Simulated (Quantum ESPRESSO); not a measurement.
**Zn2SeS: band edges against volume**

How do the gap and the masses of Zn2SeS follow its volume? The cell was relaxed beforehand at this level; its volume lies 2.0 % under that of the starting entry.

Main program and level: Quantum ESPRESSO 7.5; DFT PBEsol, scalar-relativistic, plane waves, GBRV ultrasoft pseudopotentials.

This is a report of a sequence of runs, with most program output left out.

### 1. The structure

It takes space group R3m (No. 160, trigonal). Conventional cell: a = 3.881 Å, b = 3.881 Å, c = 19.029 Å, α = 90.00°, β = 90.00°, γ = 120.00°. Nearest to Zn lie 1 S at 2.31 Å and 3 Se at 2.41 Å. Nearest to Zn lie 3 S at 2.35 Å and 1 Se at 2.44 Å. Se has 4 Zn at 2.41 to 2.44 Å nearest. Nearest to S lie 4 Zn at 2.31 to 2.35 Å. Farther neighbours and most contacts between anions are not listed.

### 2. Ground state

The ground state of the cell from which the strained cells are made.

scf.in reads:

```
&CONTROL
  calculation = 'scf'
  prefix      = 'x'
  outdir      = './tmp'
  pseudo_dir  = './pseudo'
  tprnfor     = .true.
  tstress     = .true.
/
&SYSTEM
  ibrav       = 0
  nat         = 4
  ntyp        = 3
  ecutwfc     = 45.0
  ecutrho     = 270.0
  occupations = 'fixed'
  nbnd        = 28
/
&ELECTRONS
  conv_thr         = 1.0d-12
  mixing_beta      = 0.7
  electron_maxstep = 100
/
ATOMIC_SPECIES
 Zn     65.3800  Zn.upf
 Se     78.9710  Se.upf
 S      32.0600  S.upf
CELL_PARAMETERS angstrom
     1.940712339    1.120470791    6.342842190
    -1.940712339    1.120470791    6.342842190
     0.000000000   -2.240941582    6.342842190
ATOMIC_POSITIONS crystal
 Zn     0.003929241   0.003929241   0.003929241
 Zn     0.496223298   0.496223298   0.496223298
 Se     0.624329737   0.624329737   0.624329737
 S      0.125516724   0.125516724   0.125516724
K_POINTS automatic
 6 6 6 0 0 0
```

Started as:

```bash
> OMP_NUM_THREADS=1 mpirun -n 4 pw.x -nk 4 -in scf.in > scf.out
```

Wall time 59 s (4 MPI ranks of Arm Neoverse V1, shared host); peak memory 0.15 GiB; 3.9 min of CPU time.

This step gave:

```yaml
free_energy: -13469.7837 eV
energy_per_atom: -3367.4459 eV
volume_per_atom: 20.69 Å³
pressure: 0.02933 GPa
gap_on_the_ground_state_mesh: 1.426 eV
```

At this level the gap is 1.43 eV on the k-mesh of the self-consistent run, which can miss the band edges.

### 3. Cell, V/V0 = 1

Only what the input leaves free is relaxed, among it some of the cell's degrees of freedom.

The unstrained member of the series.

relax.in reads:

```
&CONTROL
  calculation   = 'vc-relax'
  prefix        = 'x'
  outdir        = './tmp'
  pseudo_dir    = './pseudo'
  tprnfor       = .true.
  tstress       = .true.
  forc_conv_thr = 1.5d-04
  etot_conv_thr = 1.0d-06
  nstep         = 40
/
&SYSTEM
  ibrav       = 0
  nat         = 4
  ntyp        = 3
  ecutwfc     = 45.0
  ecutrho     = 270.0
  occupations = 'smearing'
  smearing    = 'gaussian'
  degauss     = 0.001
/
&ELECTRONS
  conv_thr         = 1.0d-10
  mixing_beta      = 0.7
  electron_maxstep = 100
/
&IONS
/
&CELL
  press_conv_thr = 0.1
  cell_dofree    = 'shape'
/
ATOMIC_SPECIES
 Zn     65.3800  Zn.upf
 Se     78.9710  Se.upf
 S      32.0600  S.upf
CELL_PARAMETERS angstrom
     1.940712339    1.120470791    6.342842190
    -1.940712339    1.120470791    6.342842190
     0.000000000   -2.240941582    6.342842190
ATOMIC_POSITIONS crystal
 Zn     0.003929241   0.003929241   0.003929241
 Zn     0.496223298   0.496223298   0.496223298
 Se     0.624329737   0.624329737   0.624329737
 S      0.125516724   0.125516724   0.125516724
K_POINTS automatic
 6 6 6 0 0 0
```

Started as:

```bash
> OMP_NUM_THREADS=1 mpirun -n 4 pw.x -nk 4 -in relax.in > relax.out
```

It took 1.7 min on 4 MPI ranks; peak memory 0.16 GiB; 6.8 min of CPU time.

Little changed from the start: no atom moved by 0.005 Å and no cell edge by 0.1 %.

The pressure is 0.03 GPa.

### 4. Band edges, V/V0 = 1

Central differences along 13 directions give the curvature at each extremum. Two step lengths are used, which the caption names.

bands.in reads:

```
&CONTROL
  verbosity = 'high'
  calculation   = 'bands'
  prefix        = 'x'
  outdir        = './tmp'
  pseudo_dir    = './pseudo'
/
&SYSTEM
  nbnd = 36
  ibrav       = 0
  nat         = 4
  ntyp        = 3
  ecutwfc     = 45.0
  ecutrho     = 270.0
  occupations = 'smearing'
  smearing    = 'gaussian'
  degauss     = 0.001
/
&ELECTRONS
  diago_full_acc = .true.
  diago_thr_init = 1.0d-9
  conv_thr         = 1.0d-10
  mixing_beta      = 0.7
  electron_maxstep = 100
/
ATOMIC_SPECIES
 Zn     65.3800  Zn.upf
 Se     78.9710  Se.upf
 S      32.0600  S.upf
CELL_PARAMETERS angstrom
     1.940712339    1.120470791    6.342842190
    -1.940712339    1.120470791    6.342842190
     0.000000000   -2.240941582    6.342842190
ATOMIC_POSITIONS crystal
 Zn     0.003929241   0.003929241   0.003929241
 Zn     0.496223298   0.496223298   0.496223298
 Se     0.624329737   0.624329737   0.624329737
 S      0.125516724   0.125516724   0.125516724
K_POINTS crystal
 106
   0.000000000  0.000000000  0.000000000 1
   0.002470992 -0.002470992  0.000000000 1
   0.001426628  0.001426628 -0.002853255 1
   0.008075958  0.008075958  0.008075958 1
   0.002756033 -0.000738477 -0.002017556 1
   0.000738477 -0.002756033  0.002017556 1
   0.007457819  0.003963309  0.005710564 1
  -0.003963309 -0.007457819 -0.005710564 1
      [... 98 more points cut here ...]
```

Started as:

```bash
> OMP_NUM_THREADS=1 mpirun -n 4 pw.x -nk 4 -in bands.in > bands.out
```

The job ended after 83 s (4 MPI ranks; peak memory 0.11 GiB).

Principal masses from central differences at 0.008 and 0.03 1/Å; none where several bands meet, where no mass tensor could be fitted or where the gap at the point is too small for a parabola; 0.04 and 0.08 1/Å away from Γ, extrapolated to zero step, since the plane-wave count jumps with k. Band extrema:

```csv
band,point,k1,k2,k3,valleys in the zone,degeneracy,E - E_VBM (eV),direct gap there (eV),m1 (m_e),m2 (m_e),m3 (m_e),DOS mass of one valley (m_e),conductivity mass (m_e),non-parabolicity (1/eV)
conduction,Γ,0,0,0,1,1,1.427,1.427,0.129,0.129,0.133,0.13,0.13,-
valence,Γ,0,0,0,1,2,0,1.427,-,-,-,-,-,-
```

The gap is 1.427 eV.

### 5. Cell, V/V0 = 0.98

The volume is imposed; shape and ions relax where symmetry leaves them free.

The cell differs from the one that the last finished run ended in (a 6.727 → 6.682 Å, b 6.727 → 6.682 Å, c 6.727 → 6.682 Å).

Edit relax.in of step 3 so:

```diff
@@ -37,5 +37,5 @@
 CELL_PARAMETERS angstrom
-     1.940712339    1.120470791    6.342842190
-    -1.940712339    1.120470791    6.342842190
-     0.000000000   -2.240941582    6.342842190
+     1.927687031    1.112950627    6.300271497
+    -1.927687031    1.112950627    6.300271497
+     0.000000000   -2.225901253    6.300271497
 ATOMIC_POSITIONS crystal
```

Started as:

```bash
> OMP_NUM_THREADS=1 mpirun -n 4 pw.x -nk 4 -in relax.in > relax.out
```

Wall time 3.8 min (4 MPI ranks); peak memory 0.16 GiB.

Little changed from the start: no atom moved by 0.005 Å and no cell edge by 0.1 %.

The pressure is 1.55 GPa.

### 6. Band edges, V/V0 = 0.98

bands.in reads:

```
&CONTROL
  verbosity = 'high'
  calculation   = 'bands'
  prefix        = 'x'
  outdir        = './tmp'
  pseudo_dir    = './pseudo'
/
&SYSTEM
  nbnd = 36
  ibrav       = 0
  nat         = 4
  ntyp        = 3
  ecutwfc     = 45.0
  ecutrho     = 270.0
  occupations = 'smearing'
  smearing    = 'gaussian'
  degauss     = 0.001
/
&ELECTRONS
  diago_full_acc = .true.
  diago_thr_init = 1.0d-9
  conv_thr         = 1.0d-10
  mixing_beta      = 0.7
  electron_maxstep = 100
/
ATOMIC_SPECIES
 Zn     65.3800  Zn.upf
 Se     78.9710  Se.upf
 S      32.0600  S.upf
CELL_PARAMETERS angstrom
     1.927587375    1.112893090    6.300922963
    -1.927587375    1.112893090    6.300922963
     0.000000000   -2.225786180    6.300922963
ATOMIC_POSITIONS crystal
 Zn     0.003997179   0.003997179   0.003997179
 Zn     0.496153724   0.496153724   0.496153724
 Se     0.624237538   0.624237538   0.624237538
 S      0.125610560   0.125610560   0.125610560
K_POINTS crystal
 106
   0.000000000  0.000000000  0.000000000 1
   0.002454280 -0.002454280  0.000000000 1
   0.001416979  0.001416979 -0.002833959 1
   0.008022584  0.008022584  0.008022584 1
   0.002737394 -0.000733483 -0.002003912 1
   0.000733483 -0.002737394  0.002003912 1
   0.007408262  0.003937385  0.005672824 1
  -0.003937385 -0.007408262 -0.005672824 1
      [... 98 more points cut here ...]
```

Started as:

```bash
> OMP_NUM_THREADS=1 mpirun -n 4 pw.x -nk 4 -in bands.in > bands.out
```

Elapsed: 90 s, on 4 MPI ranks; peak memory 0.16 GiB.

Principal masses from central differences at 0.008 and 0.03 1/Å; none where several bands meet, where no mass tensor could be fitted or where the gap at the point is too small for a parabola; 0.04 and 0.08 1/Å away from Γ, extrapolated to zero step, since the plane-wave count jumps with k. Band extrema:

```csv
band,point,k1,k2,k3,valleys in the zone,degeneracy,E - E_VBM (eV),direct gap there (eV),m1 (m_e),m2 (m_e),m3 (m_e),DOS mass of one valley (m_e),conductivity mass (m_e),non-parabolicity (1/eV)
conduction,Γ,0,0,0,1,1,1.502,1.502,0.134,0.134,0.138,0.135,0.135,-
valence,Γ,0,0,0,1,2,0,1.502,-,-,-,-,-,-
```

The gap is 1.502 eV, +75 meV against the first member of the series.

### 7. Cell, V/V0 = 1.02

The cell differs from the one that the last finished run ended in (a 6.682 → 6.772 Å, b 6.682 → 6.772 Å, c 6.682 → 6.772 Å).

Edit relax.in of step 5 so:

```diff
@@ -37,5 +37,5 @@
 CELL_PARAMETERS angstrom
-     1.927687031    1.112950627    6.300271497
-    -1.927687031    1.112950627    6.300271497
-     0.000000000   -2.225901253    6.300271497
+     1.953565113    1.127891344    6.384848992
+    -1.953565113    1.127891344    6.384848992
+     0.000000000   -2.255782688    6.384848992
 ATOMIC_POSITIONS crystal
```

Started as:

```bash
> OMP_NUM_THREADS=1 mpirun -n 4 pw.x -nk 4 -in relax.in > relax.out
```

The job ended after 3.3 min (4 MPI ranks; peak memory 0.16 GiB; 13 min of CPU time).

Little changed from the start: no atom moved by 0.005 Å and no cell edge by 0.1 %.

The pressure is -1.34 GPa.

### 8. Band edges, V/V0 = 1.02

bands.in reads:

```
&CONTROL
  verbosity = 'high'
  calculation   = 'bands'
  prefix        = 'x'
  outdir        = './tmp'
  pseudo_dir    = './pseudo'
/
&SYSTEM
  nbnd = 36
  ibrav       = 0
  nat         = 4
  ntyp        = 3
  ecutwfc     = 45.0
  ecutrho     = 270.0
  occupations = 'smearing'
  smearing    = 'gaussian'
  degauss     = 0.001
/
&ELECTRONS
  diago_full_acc = .true.
  diago_thr_init = 1.0d-9
  conv_thr         = 1.0d-10
  mixing_beta      = 0.7
  electron_maxstep = 100
/
ATOMIC_SPECIES
 Zn     65.3800  Zn.upf
 Se     78.9710  Se.upf
 S      32.0600  S.upf
CELL_PARAMETERS angstrom
     1.953637929    1.127933384    6.384373050
    -1.953637929    1.127933384    6.384373050
     0.000000000   -2.255866768    6.384373050
ATOMIC_POSITIONS crystal
 Zn     0.003883728   0.003883728   0.003883728
 Zn     0.496272583   0.496272583   0.496272583
 Se     0.624418362   0.624418362   0.624418362
 S      0.125424327   0.125424327   0.125424327
K_POINTS crystal
 106
   0.000000000  0.000000000  0.000000000 1
   0.002487449 -0.002487449  0.000000000 1
   0.001436129  0.001436129 -0.002872259 1
   0.008128836  0.008128836  0.008128836 1
   0.002774389 -0.000743395 -0.002030994 1
   0.000743395 -0.002774389  0.002030994 1
   0.007506847  0.003989063  0.005747955 1
  -0.003989063 -0.007506847 -0.005747955 1
      [... 98 more points cut here ...]
```

Started as:

```bash
> OMP_NUM_THREADS=1 mpirun -n 4 pw.x -nk 4 -in bands.in > bands.out
```

The job ended after 78 s (4 MPI ranks; peak memory 0.16 GiB).

Principal masses from central differences at 0.008 and 0.03 1/Å; none where several bands meet, where no mass tensor could be fitted or where the gap at the point is too small for a parabola; 0.04 and 0.08 1/Å away from Γ, extrapolated to zero step, since the plane-wave count jumps with k. Band extrema:

```csv
band,point,k1,k2,k3,valleys in the zone,degeneracy,E - E_VBM (eV),direct gap there (eV),m1 (m_e),m2 (m_e),m3 (m_e),DOS mass of one valley (m_e),conductivity mass (m_e),non-parabolicity (1/eV)
conduction,Γ,0,0,0,1,1,1.353,1.353,0.124,0.124,0.128,0.126,0.126,-
valence,Γ,0,0,0,1,2,0,1.353,-,-,-,-,-,-
```

The gap is 1.353 eV, -74 meV against the first member of the series.

### 9. Cell, V/V0 = 0.96

The cell differs from the one that the last finished run ended in (a 6.771 → 6.636 Å, b 6.771 → 6.636 Å, c 6.771 → 6.636 Å).

Edit relax.in of step 7 so:

```diff
@@ -37,5 +37,5 @@
 CELL_PARAMETERS angstrom
-     1.953565113    1.127891344    6.384848992
-    -1.953565113    1.127891344    6.384848992
-     0.000000000   -2.255782688    6.384848992
+     1.914483281    1.105327438    6.257117598
+    -1.914483281    1.105327438    6.257117598
+     0.000000000   -2.210654875    6.257117598
 ATOMIC_POSITIONS crystal
```

Started as:

```bash
> OMP_NUM_THREADS=1 mpirun -n 4 pw.x -nk 4 -in relax.in > relax.out
```

It took 4.2 min on 4 MPI ranks; peak memory 0.17 GiB.

Little changed from the start: no atom moved by 0.005 Å and no cell edge by 0.1 %.

The pressure is 3.26 GPa.

### 10. Band edges, V/V0 = 0.96

bands.in reads:

```
&CONTROL
  verbosity = 'high'
  calculation   = 'bands'
  prefix        = 'x'
  outdir        = './tmp'
  pseudo_dir    = './pseudo'
/
&SYSTEM
  nbnd = 36
  ibrav       = 0
  nat         = 4
  ntyp        = 3
  ecutwfc     = 45.0
  ecutrho     = 270.0
  occupations = 'smearing'
  smearing    = 'gaussian'
  degauss     = 0.001
/
&ELECTRONS
  diago_full_acc = .true.
  diago_thr_init = 1.0d-9
  conv_thr         = 1.0d-10
  mixing_beta      = 0.7
  electron_maxstep = 100
/
ATOMIC_SPECIES
 Zn     65.3800  Zn.upf
 Se     78.9710  Se.upf
 S      32.0600  S.upf
CELL_PARAMETERS angstrom
     1.914296529    1.105219617    6.258338502
    -1.914296529    1.105219617    6.258338502
     0.000000000   -2.210439232    6.258338502
ATOMIC_POSITIONS crystal
 Zn     0.004073620   0.004073620   0.004073620
 Zn     0.496074918   0.496074918   0.496074918
 Se     0.624139809   0.624139809   0.624139809
 S      0.125710652   0.125710652   0.125710652
K_POINTS crystal
 106
   0.000000000  0.000000000  0.000000000 1
   0.002437358 -0.002437358  0.000000000 1
   0.001407209  0.001407209 -0.002814419 1
   0.007968364  0.007968364  0.007968364 1
   0.002718520 -0.000728425 -0.001990095 1
   0.000728425 -0.002718520  0.001990095 1
   0.007357957  0.003911012  0.005634484 1
  -0.003911012 -0.007357957 -0.005634484 1
      [... 98 more points cut here ...]
```

Started as:

```bash
> OMP_NUM_THREADS=1 mpirun -n 4 pw.x -nk 4 -in bands.in > bands.out
```

The job ended after 1.8 min (4 MPI ranks; peak memory 0.17 GiB; 7.4 min of CPU time).

Principal masses from central differences at 0.008 and 0.03 1/Å; none where several bands meet, where no mass tensor could be fitted or where the gap at the point is too small for a parabola; 0.04 and 0.08 1/Å away from Γ, extrapolated to zero step, since the plane-wave count jumps with k. Band extrema:

```csv
band,point,k1,k2,k3,valleys in the zone,degeneracy,E - E_VBM (eV),direct gap there (eV),m1 (m_e),m2 (m_e),m3 (m_e),DOS mass of one valley (m_e),conductivity mass (m_e),non-parabolicity (1/eV)
conduction,Γ,0,0,0,1,1,1.578,1.578,0.139,0.139,0.143,0.14,0.14,-
valence,Γ,0,0,0,1,2,0,1.578,-,-,-,-,-,-
```

The gap is 1.578 eV, +152 meV against the first member of the series.

### 11. Cell, V/V0 = 1.04

The cell differs from the one that the last finished run ended in (a 6.637 → 6.816 Å, b 6.637 → 6.816 Å, c 6.637 → 6.816 Å).

Edit relax.in of step 9 so:

```diff
@@ -37,5 +37,5 @@
 CELL_PARAMETERS angstrom
-     1.914483281    1.105327438    6.257117598
-    -1.914483281    1.105327438    6.257117598
-     0.000000000   -2.210654875    6.257117598
+     1.966250956    1.135215519    6.426310212
+    -1.966250956    1.135215519    6.426310212
+     0.000000000   -2.270431038    6.426310212
 ATOMIC_POSITIONS crystal
```

Started as:

```bash
> OMP_NUM_THREADS=1 mpirun -n 4 pw.x -nk 4 -in relax.in > relax.out
```

Elapsed: 4.2 min, on 4 MPI ranks; peak memory 0.17 GiB.

The pressure is -2.57 GPa.

### 12. Band edges, V/V0 = 1.04

bands.in reads:

```
&CONTROL
  verbosity = 'high'
  calculation   = 'bands'
  prefix        = 'x'
  outdir        = './tmp'
  pseudo_dir    = './pseudo'
/
&SYSTEM
  nbnd = 36
  ibrav       = 0
  nat         = 4
  ntyp        = 3
  ecutwfc     = 45.0
  ecutrho     = 270.0
  occupations = 'smearing'
  smearing    = 'gaussian'
  degauss     = 0.001
/
&ELECTRONS
  diago_full_acc = .true.
  diago_thr_init = 1.0d-9
  conv_thr         = 1.0d-10
  mixing_beta      = 0.7
  electron_maxstep = 100
/
ATOMIC_SPECIES
 Zn     65.3800  Zn.upf
 Se     78.9710  Se.upf
 S      32.0600  S.upf
CELL_PARAMETERS angstrom
     1.966420521    1.135313417    6.425201977
    -1.966420521    1.135313417    6.425201977
     0.000000000   -2.270626834    6.425201977
ATOMIC_POSITIONS crystal
 Zn     0.003817031   0.003817031   0.003817031
 Zn     0.496343743   0.496343743   0.496343743
 Se     0.624511546   0.624511546   0.624511546
 S      0.125326680   0.125326680   0.125326680
K_POINTS crystal
 106
   0.000000000  0.000000000  0.000000000 1
   0.002503724 -0.002503724  0.000000000 1
   0.001445526  0.001445526 -0.002891052 1
   0.008180821  0.008180821  0.008180821 1
   0.002792542 -0.000748259 -0.002044282 1
   0.000748259 -0.002792542  0.002044282 1
   0.007555115  0.004014314  0.005784714 1
  -0.004014314 -0.007555115 -0.005784714 1
      [... 98 more points cut here ...]
```

Started as:

```bash
> OMP_NUM_THREADS=1 mpirun -n 4 pw.x -nk 4 -in bands.in > bands.out
```

Wall time 74 s (4 MPI ranks); peak memory 0.17 GiB.

Principal masses from central differences at 0.008 and 0.03 1/Å; none where several bands meet, where no mass tensor could be fitted or where the gap at the point is too small for a parabola; 0.04 and 0.08 1/Å away from Γ, extrapolated to zero step, since the plane-wave count jumps with k. Band extrema:

```csv
band,point,k1,k2,k3,valleys in the zone,degeneracy,E - E_VBM (eV),direct gap there (eV),m1 (m_e),m2 (m_e),m3 (m_e),DOS mass of one valley (m_e),conductivity mass (m_e),non-parabolicity (1/eV)
conduction,Γ,0,0,0,1,1,1.282,1.282,0.12,0.12,0.123,0.121,0.121,0.78
valence,Γ,0,0,0,1,2,0,1.282,-,-,-,-,-,-
```

The gap is 1.282 eV, -144 meV against the first member of the series.

### 13. Cell, V/V0 = 0.94

The cell differs from the one that the last finished run ended in (a 6.815 → 6.590 Å, b 6.815 → 6.590 Å, c 6.815 → 6.590 Å).

Edit relax.in of step 11 so:

```diff
@@ -37,5 +37,5 @@
 CELL_PARAMETERS angstrom
-     1.966250956    1.135215519    6.426310212
-    -1.966250956    1.135215519    6.426310212
-     0.000000000   -2.270431038    6.426310212
+     1.901094848    1.097597622    6.213360099
+    -1.901094848    1.097597622    6.213360099
+     0.000000000   -2.195195244    6.213360099
 ATOMIC_POSITIONS crystal
```

Started as:

```bash
> OMP_NUM_THREADS=1 mpirun -n 4 pw.x -nk 4 -in relax.in > relax.out
```

Wall time 4.7 min (4 MPI ranks); peak memory 0.17 GiB; 19 min of CPU time.

The pressure is 5.16 GPa.

### 14. Band edges, V/V0 = 0.94

bands.in reads:

```
&CONTROL
  verbosity = 'high'
  calculation   = 'bands'
  prefix        = 'x'
  outdir        = './tmp'
  pseudo_dir    = './pseudo'
/
&SYSTEM
  nbnd = 36
  ibrav       = 0
  nat         = 4
  ntyp        = 3
  ecutwfc     = 45.0
  ecutrho     = 270.0
  occupations = 'smearing'
  smearing    = 'gaussian'
  degauss     = 0.001
/
&ELECTRONS
  diago_full_acc = .true.
  diago_thr_init = 1.0d-9
  conv_thr         = 1.0d-10
  mixing_beta      = 0.7
  electron_maxstep = 100
/
ATOMIC_SPECIES
 Zn     65.3800  Zn.upf
 Se     78.9710  Se.upf
 S      32.0600  S.upf
CELL_PARAMETERS angstrom
     1.900821398    1.097439746    6.215147920
    -1.900821398    1.097439746    6.215147920
     0.000000000   -2.194879492    6.215147920
ATOMIC_POSITIONS crystal
 Zn     0.004170191   0.004170191   0.004170191
 Zn     0.495974792   0.495974792   0.495974792
 Se     0.624047334   0.624047334   0.624047334
 S      0.125806683   0.125806683   0.125806683
K_POINTS crystal
 106
   0.000000000  0.000000000  0.000000000 1
   0.002420201 -0.002420201  0.000000000 1
   0.001397304  0.001397304 -0.002794607 1
   0.007913372  0.007913372  0.007913372 1
   0.002699383 -0.000723298 -0.001976086 1
   0.000723298 -0.002699383  0.001976086 1
   0.007306940  0.003884259  0.005595599 1
  -0.003884259 -0.007306940 -0.005595599 1
      [... 98 more points cut here ...]
```

Started as:

```bash
> OMP_NUM_THREADS=1 mpirun -n 4 pw.x -nk 4 -in bands.in > bands.out
```

The job ended after 1.9 min (4 MPI ranks; peak memory 0.17 GiB).

Principal masses from central differences at 0.008 and 0.03 1/Å; none where several bands meet, where no mass tensor could be fitted or where the gap at the point is too small for a parabola; 0.04 and 0.08 1/Å away from Γ, extrapolated to zero step, since the plane-wave count jumps with k. Band extrema:

```csv
band,point,k1,k2,k3,valleys in the zone,degeneracy,E - E_VBM (eV),direct gap there (eV),m1 (m_e),m2 (m_e),m3 (m_e),DOS mass of one valley (m_e),conductivity mass (m_e),non-parabolicity (1/eV)
conduction,Γ,0,0,0,1,1,1.656,1.656,0.144,0.144,0.148,0.145,0.145,-
valence,Γ,0,0,0,1,2,0,1.656,-,-,-,-,-,-
```

The gap is 1.656 eV, +229 meV against the first member of the series.

(Continued in part 2 of 2.)

[Launcher and loader lines and one remark on files are left out of these logs.]

[Logs are printed without paths, hosts, clocks, repeated set-up lines and the standing remarks that a program may print on its own settings, such as how far it seeks lower states.]

[Hosts, paths, dates, database ids (printed as entryN), source tags and the programs' standing remarks are cut or masked in the printed files.]
